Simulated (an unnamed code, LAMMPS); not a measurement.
# Amorphous Si0.9Ge0.1 (122 atoms): geometry optimisation

How does amorphous Si0.9Ge0.1 (122 atoms) relax, and what do bonds, charges and levels look like afterwards?

Calculated with the unnamed code; Kohn-Sham DFT, PBE, PAW (set soft_2), plane waves.

### Step 1. Set-up

The cell holds 122 atoms: 110 Si and 12 Ge. Its edges and angles: a = 13.617 Å, b = 13.617 Å, c = 13.617 Å, α = 90.0°, β = 90.0°, γ = 90.0°. 122 atoms (110 Si, 12 Ge) placed at random at 2.6 g/cm³, melted at 3500 K for 10 ps at fixed volume with the Tersoff potential (Tersoff, Phys. Rev. B 39, 5566 (1989)). Quenched from 3100 K to 500 K at 200 K/ps and fixed volume, annealed at 1200 K for 50 ps, held 5 ps.

Limits known from the start: The quench rate of 200 K/ps is orders of magnitude faster than experiment, which tends to freeze in extra defects. The network of bonds at the start is that of the classical potential that made the cell. Only the Γ point is sampled, in a cell whose shortest periodic width is 14 Å.

### Step 2. The classical run that made the cell

A classical potential supplies the starting structure, since it reaches far longer times than DFT.

This step: classical MD, Tersoff potential (Tersoff, Phys. Rev. B 39, 5566 (1989)) (LAMMPS 22 Jul 2025 - Update 4).

Contents of in.lmp:

```
# melt-quench of Si110Ge12
units metal
atom_style atomic
boundary p p p
region box block 0 13.6169 0 13.6169 0 13.6169
create_box 2 box
mass 1 28.0850   # Si
mass 2 72.6300   # Ge
create_atoms 1 random 110 19722 NULL overlap 1.98 maxtry 2000
create_atoms 2 random 12 19729 NULL overlap 1.98 maxtry 2000
pair_style tersoff
pair_coeff * * SiCGe.tersoff Si(D) Ge
neigh_modify delay 0 every 1 check yes
thermo_style custom step time temp pe press density
thermo_modify norm yes
timestep 0.001
thermo 100
min_style cg
minimize 1e-4 1e-4 200 2000
reset_timestep 0
velocity all create 3500 19723 mom yes dist gaussian
fix lim all nve/limit 0.05
fix lan all langevin 3500 3500 0.1 19724 zero yes
thermo 500
run 1000 post no
unfix lim
unfix lan
thermo 1666
fix md all nvt temp 3500 3500 0.1
run 10000 post no
unfix md
thermo 1000
fix md all nvt temp 3500 3100 0.1
run 3000 post no
# [... 22 lines left out ...]
fix md all nvt temp 1200 500 0.1
run 10000 post no
unfix md
thermo 2500
fix md all nvt temp 500 500 0.1
run 5000 post no
unfix md
write_dump all custom glass.dump id type xs ys zs modify sort id
```

Command:

```sh
lmp -in in.lmp -log none -nocite
```

The log of the run:

```text
LAMMPS (22 Jul 2025 - Update 4)
Created orthogonal box = (0 0 0) to (13.6169 13.6169 13.6169)
Created 110 atoms
Created 12 atoms
   Step          Time           Temp          PotEng         Press         Density
         0   0              0             -2.2778607      98878.178      2.6050094
        43   0.043          0             -3.6244403      24510.78       2.6050094
43 steps with 122 atoms
Minimization stats:
  Stopping criterion = energy tolerance
  Energy initial, next-to-last, final =
     -2.27786065042716  -3.62432811384475   -3.6244403357223
  Force two-norm initial, final = 95.298784 6.8023552
  Iterations, force evaluations = 43 64
   Step          Time           Temp          PotEng         Press         Density
         0   0              3500          -3.6244403      47668.852      2.6050094
       500   0.5            3457.1848     -3.5008443      24422.557      2.6050094
      1000   1              3680.8627     -3.5301442      11462.859      2.6050094
1000 steps with 122 atoms
   Step          Time           Temp          PotEng         Press         Density
      1000   1              3680.8627     -3.5301442      11462.859      2.6050094
[... 8 lines left out ...]
   Step          Time           Temp          PotEng         Press         Density
[... 4 lines left out ...]
3000 steps with 122 atoms
   Step          Time           Temp          PotEng         Press         Density
[... 6 lines left out ...]
5000 steps with 122 atoms
== T3100: mean square displacement over the hold 20.69 A^2
   Step          Time           Temp          PotEng         Press         Density
[... 12 lines left out ...]
13000 steps with 122 atoms
   Step          Time           Temp          PotEng         Press         Density
[... 4 lines left out ...]
5000 steps with 122 atoms
   Step          Time           Temp          PotEng         Press         Density
[... 8 lines left out ...]
50000 steps with 122 atoms
   Step          Time           Temp          PotEng         Press         Density
[... 4 lines left out ...]
10000 steps with 122 atoms
   Step          Time           Temp          PotEng         Press         Density
     97000   97             420.19218     -4.1824952     -11298.667      2.6050094
     97500   97.5           489.49169     -4.1856395     -6921.3226      2.6050094
    100000   100            456.8086      -4.1764774     -6898.0642      2.6050094
    102000   102            518.00604     -4.1924189     -11177.262      2.6050094
5000 steps with 122 atoms
```

### Step 3. Single point at the start

A single point comes first, to see the forces before anything moves.

Contents of input.yaml:

```yaml
crystal:
  lattice:
    - [13.6169, 0.0, 0.0]
    - [0.0, 13.6169, 0.0]
    - [0.0, 0.0, 13.6169]
  atoms:
    - { symbol: Si, position: [0.602, 0.54251, 0.06878] }
    - { symbol: Si, position: [0.97, 0.29914, 0.23991] }
    - { symbol: Si, position: [0.51134, 0.74648, 0.51514] }
    - { symbol: Si, position: [0.25599, 0.75685, 0.62712] }
    - { symbol: Si, position: [0.6681, 0.44258, 0.62138] }
    - { symbol: Si, position: [0.57047, 0.91002, 0.34031] }
    - { symbol: Si, position: [0.18108, 0.62588, 0.31438] }
    - { symbol: Si, position: [0.50468, 0.94757, 0.70916] }
    - { symbol: Si, position: [0.26598, 0.77107, 0.35026] }
    - { symbol: Si, position: [0.29352, 0.56964, 0.19327] }
    - { symbol: Si, position: [0.43104, 0.71811, 0.3605] }
    - { symbol: Si, position: [0.73495, 0.59528, 0.59759] }
    - { symbol: Si, position: [0.11549, 0.0661, 0.36804] }
    - { symbol: Si, position: [0.64997, 0.8935, 0.13296] }
    - { symbol: Si, position: [0.72329, 0.87013, 0.57977] }
    - { symbol: Si, position: [0.96108, 0.68755, 0.46491] }
    - { symbol: Si, position: [0.42999, 0.53914, 0.29668] }
    - { symbol: Si, position: [0.29878, 0.20879, 0.01199] }
    - { symbol: Si, position: [0.41578, 0.37175, 0.22454] }
    - { symbol: Si, position: [0.1595, 0.2317, 0.58953] }
    - { symbol: Si, position: [0.00081, 0.57791, 0.33889] }
    - { symbol: Si, position: [0.4807, 0.71827, 0.83022] }
    - { symbol: Si, position: [0.72925, 0.59132, 0.81797] }
    - { symbol: Si, position: [0.71161, 0.74186, 0.71238] }
    - { symbol: Si, position: [0.19512, 0.01428, 0.93644] }
    - { symbol: Si, position: [0.97269, 0.65328, 0.74904] }
    - { symbol: Si, position: [0.42254, 0.24465, 0.69825] }
    - { symbol: Si, position: [0.8925, 0.06093, 0.04102] }
    - { symbol: Si, position: [0.96571, 0.61587, 0.17386] }
    - { symbol: Si, position: [0.41567, 0.09075, 0.93907] }
    - { symbol: Si, position: [0.32989, 0.91792, 0.70204] }
    - { symbol: Si, position: [0.55618, 0.92364, 0.53237] }
    [... 84 atom lines left out ...]
    - { symbol: Ge, position: [0.83254, 0.28813, 0.95776] }
    - { symbol: Ge, position: [0.95548, 0.87013, 0.46438] }
    - { symbol: Ge, position: [0.8613, 0.9737, 0.57651] }
    - { symbol: Ge, position: [0.03975, 0.87406, 0.17787] }
    - { symbol: Ge, position: [0.81477, 0.30053, 0.46971] }
    - { symbol: Ge, position: [0.14591, 0.2937, 0.19834] }
kpoints:
  mp_grid: { grid: [1, 1, 1] }
hamiltonian:
  xc: pbe
scf:
  occupations: { method: fermi_dirac, width: 0.05 }
output:
  forces: true
  stress: true
  populations: true
  dos:
    method: { smearing: { sigma: 0.1 } }
    de: 0.1
    projected: { site_lists: { Ge: [Ge], Si: [Si] } }
  eigenvalues: true
```

Command:

```sh
dft run input.yaml --threads 4 --pin off --max-ram 8192MiB --backend cpu --events-out ev --progress --plain --runs-dir out
```

The log of the run:

```text
Engine: dft, aarch64-unknown-linux-gnu
Pseudopotentials: kind: paw
Pseudopotential: Si, paw, valence charge 4, recommended cutoff 420 eV (normal), Si.paw
Pseudopotential: Ge, paw, valence charge 14, recommended cutoff 420 eV (normal), Ge.paw
[... 5 lines on functional and potentials left out ...]
Crystal: 122 atoms, lattice volume = 2524.845 Å³
Basis set: ecut = 420 eV, 49317 PW (Γ), exchange–correlation on 192×192×192 points (8 copies of the dense FFT grid, shifted against one another)
Bands: 426, of which v1, the nominal top of the filled ones, is band 304 counted from 1 (303 counted from 0)
Symmetry: 1 space group operations
Space group: P1 (ITA 1), of the structure as read, at distance tolerance 1.4e-4 Å
k-points: 1
[... 5 lines on functional and potentials left out ...]
Initial density: superposition of atomic densities (neutral atoms: chi_scale 0, normalization atom), corrected by the library's trained network
Initial wavefunctions: pseudopotential atomic-orbital guess
Functional: x = pbe(κ = 0.804, μ = 0.219515), c = pbe(β = 0.066725)
SCF iter   1: F=—  HF=-121438.026819 eV  |F-HF|=—  |Δ(HF+E_count)|=         —  Δρ=3.58e-3  dr2=1.39e0  ethr=1.77e-3  ⟨swp⟩=6.0  Hψ=1872  notcnv=0  defer=47
preconditioner: auto → Kerker (q_TF=auto, 2.152 Å⁻¹)  [metal: Δε(μ)=0.050 eV  Ē_g=7.467 eV  σ=0.050 eV  W_gap=0.24  n_scr=436 (ndim 8)  ℏωp=16.3 eV  f_vac=0.003  D(μ)=40.64/eV (n_scr^D=202)]
SCF iter   2: F=—  HF=-121437.914017 eV  |F-HF|=—  |Δ(HF+E_count)|=   1.13e-1  Δρ=2.01e-3  dr2=4.16e-1  ethr=2.29e-4  ⟨swp⟩=1.0  Hψ=490  notcnv=0  defer=71
SCF iter   3: F=—  HF=-121437.871518 eV  |F-HF|=—  |Δ(HF+E_count)|=   4.25e-2  Δρ=4.72e-4  dr2=1.73e-2  ethr=6.84e-5  ⟨swp⟩=3.0  Hψ=670  notcnv=0  defer=71
SCF iter   4: F=—  HF=-121437.870793 eV  |F-HF|=—  |Δ(HF+E_count)|=   7.25e-4  Δρ=2.48e-4  dr2=4.90e-3  ethr=2.84e-6  ⟨swp⟩=2.0  Hψ=653  notcnv=0  defer=71
SCF iter   5: F=—  HF=-121437.869878 eV  |F-HF|=—  |Δ(HF+E_count)|=   9.15e-4  Δρ=1.10e-4  dr2=1.33e-3  ethr=8.06e-7  ⟨swp⟩=3.0  Hψ=656  notcnv=0  defer=71
SCF iter   6: F=—  HF=-121437.869996 eV  |F-HF|=—  |Δ(HF+E_count)|=   1.17e-4  Δρ=4.21e-5  dr2=1.69e-4  ethr=2.19e-7  ⟨swp⟩=2.0  Hψ=649  notcnv=0  defer=71
SCF iter   7: F=—  HF=-121437.870061 eV  |F-HF|=—  |Δ(HF+E_count)|=   6.48e-5  Δρ=1.72e-5  dr2=3.30e-5  ethr=2.79e-8  ⟨swp⟩=2.0  Hψ=649  notcnv=0  defer=71
SCF iter   8: F=—  HF=-121437.869751 eV  |F-HF|=—  |Δ(HF+E_count)|=   3.10e-4  Δρ=8.05e-6  dr2=6.04e-6  ethr=5.43e-9  ⟨swp⟩=2.0  Hψ=732  notcnv=0  defer=77
SCF iter   9: F=—  HF=-121437.869753 eV  |F-HF|=—  |Δ(HF+E_count)|=   1.88e-6  Δρ=4.83e-6  dr2=1.40e-6  ethr=9.93e-10  ⟨swp⟩=2.0  Hψ=655  notcnv=0  defer=77
SCF iter  10: F=—  HF=-121437.869753 eV  |F-HF|=—  |Δ(HF+E_count)|=   1.92e-7  Δρ=2.04e-6  dr2=3.22e-7  ethr=2.30e-10  ⟨swp⟩=2.0  Hψ=654  notcnv=0  defer=77
SCF iter  11: F=-121437.869753 eV  HF=-121437.869753 eV  |F-HF|=1.24e-8  |Δ(HF+E_count)|=   8.17e-8  Δρ=7.72e-7  dr2=7.59e-8  ethr=1.64e-11  ⟨swp⟩=14.0  Hψ=2156  notcnv=0
SCF 1 converged in 11 iterations: F = -121437.869753 eV  dr2 = 7.59e-8
  greatest PAW one-centre occupation: 0.998 electrons in one spin orbital (limit 2), on the Ge atom at site 120 (counted from 0), in its partial waves of l = 2
SCF converged after 11 iterations
Free energy (F): -121437.869753 eV
Harris-Foulkes:  -121437.869753 eV  (|F-HF|=1.24e-8)
Internal energy: -121437.521316 eV  (E = F + TS)
E sigma→0 (E₀):  -121437.695535 eV
Entropy (-TS):   -0.348436 eV (-2.856 meV/atom)
Fermi energy:    6.479119 eV
--- Per-component energies (eV) ---
  E_band       = -1553.671878
  E_kinetic    = 5690.736241
  E_local      = -45647.295287  (includes V_loc(G=0)·N_el)
  E_nonlocal   = 7846.555462
  E_hartree    = 20209.116998
  E_xc         = -6946.322214
  E_vxc        = -5874.387564  (∫ρ·V_xc dr)
  E_paw        = -80609.971189  (= ΣΔE_a)
  E_vpaw       = -3987.523182  (= ΣTr[D̂ρ^β])
  E_aug_tail   = 0.004350  (compensation charges beyond the density's cutoff)
  E_ewald      = -21980.345677
  E_smearing   = -0.348436  (= −TS)
  E_closure    = -0.000000  (closes the sum)
  Σ components = -121437.869753   (vs F -121437.869753, Δ=0.00e0)
--- Forces (eV/Å), atoms counted from 1 ---
  atom   1  Si    -0.53927052    -0.51407873    -0.46290889
  atom   2  Si    -0.02274149    -1.03029505    -0.56814100
  atom   3  Si     0.72930574    -0.17458952    -0.78905007
  atom   4  Si     0.72692309     0.61037560     0.58278716
  atom   5  Si    -0.94336519    -0.91253554     0.45394569
  atom   6  Si     0.03470933     0.10578501    -0.25781497
  atom   7  Si    -0.54003064     0.03427131    -0.46737273
  atom   8  Si     0.17931362    -0.10060915    -0.02466907
  atom   9  Si     0.43440052    -0.48197285    -1.06214699
  atom  10  Si    -0.53507055    -0.16130112     0.59083412
  atom  11  Si     0.06568381     0.06353293     0.15256995
  atom  12  Si    -0.31827808     1.31757316    -0.39609862
  atom  13  Si    -0.18936407     0.77433921    -0.50842551
  atom  14  Si    -0.08572128    -0.64645429    -0.27746042
[...]
atom 121  Ge     0.19314473     0.06081710    -0.68652830
  atom 122  Ge     0.01421094     0.51936560    -0.13000999
  max |Σ_I F_I| component: 1.31e-5 eV/Å
--- Stress (GPa, compression-positive) ---
       -0.058320      -0.529995      -0.183418
       -0.529995      -0.790239       0.363130
       -0.183418       0.363130      -1.498667
  P = ⅓ Tr σ = -0.7824 GPa (-7.824 kbar)
--- Band table (eV) ---
  k-point 0: bands = ["-18.4392", "-18.4023", "-18.3697", "-18.3618", [... 410 levels ...], "10.0764", "10.1270", "10.1590", "10.1890", "10.2189", "10.2552", "10.2676", "10.3021", "10.3194", "10.3429", "10.3645", "10.3996"]
--- Löwdin populations: 122 sites ---
  site symbol       q [e]
     0     Si      3.9608
     1     Si      3.9748
     2     Si      3.9580
[...]
121     Ge     14.0192
  spilling = 0.009304 (of n_electrons = 608.000000)
```

Run time: 41 s. Hardware: 4 threads of Arm Neoverse V2, shared host; peak memory 3.2 GiB.

The run gave:

```yaml
free_energy: -121437.8698 eV
free_energy_per_atom: -995.3924 eV/atom
scf_cycles: 11
pressure: -0.7824 GPa
r_m_s_force_component: 0.533 eV/Å
longest_force: 2.169 eV/Å
fermi_energy: 6.479 eV
levels_partly_filled_by_over_2_per_cent: 7
spilling_of_the_projection: 0.009304
```

The r.m.s. force component of 0.53 eV/Å and the pressure of -0.78 GPa set the starting point.

Neighbours are counted within 2.88 Å (Si-Si), 2.93 Å (Si-Ge), 2.64 Å (Ge-Ge).

Length of the force by element and coordination:

```csv
element,coordination,atoms,mean length of the force (eV/Å),spread,least,most
Ge,all,12,1.03,0.536,0.457,2.17
Ge,3,1,0.457,0,0.457,0.457
Ge,4,9,1.06,0.564,0.536,2.17
Ge,5,2,1.17,0.326,0.844,1.50
Si,all,110,0.823,0.348,0.117,1.91
Si,3,1,0.498,0,0.498,0.498
Si,4,86,0.861,0.353,0.145,1.91
Si,5,22,0.708,0.297,0.117,1.18
Si,6,1,0.410,0,0.410,0.410
```

(Part 1 of 3 ends here.)

[Long decimals in the printed logs are rounded to 6 places.]

[Logs are printed without paths, hosts, clocks, repeated set-up lines and the standing remarks that a program may print on its own settings, such as how far it seeks lower states.]

[Hosts, paths, dates, database ids (printed as entryN), source tags and the programs' standing remarks are cut or masked in the printed files.]

[A walk said to have stopped at its limit may instead have ended on an SCF cycle that didn't converge.]
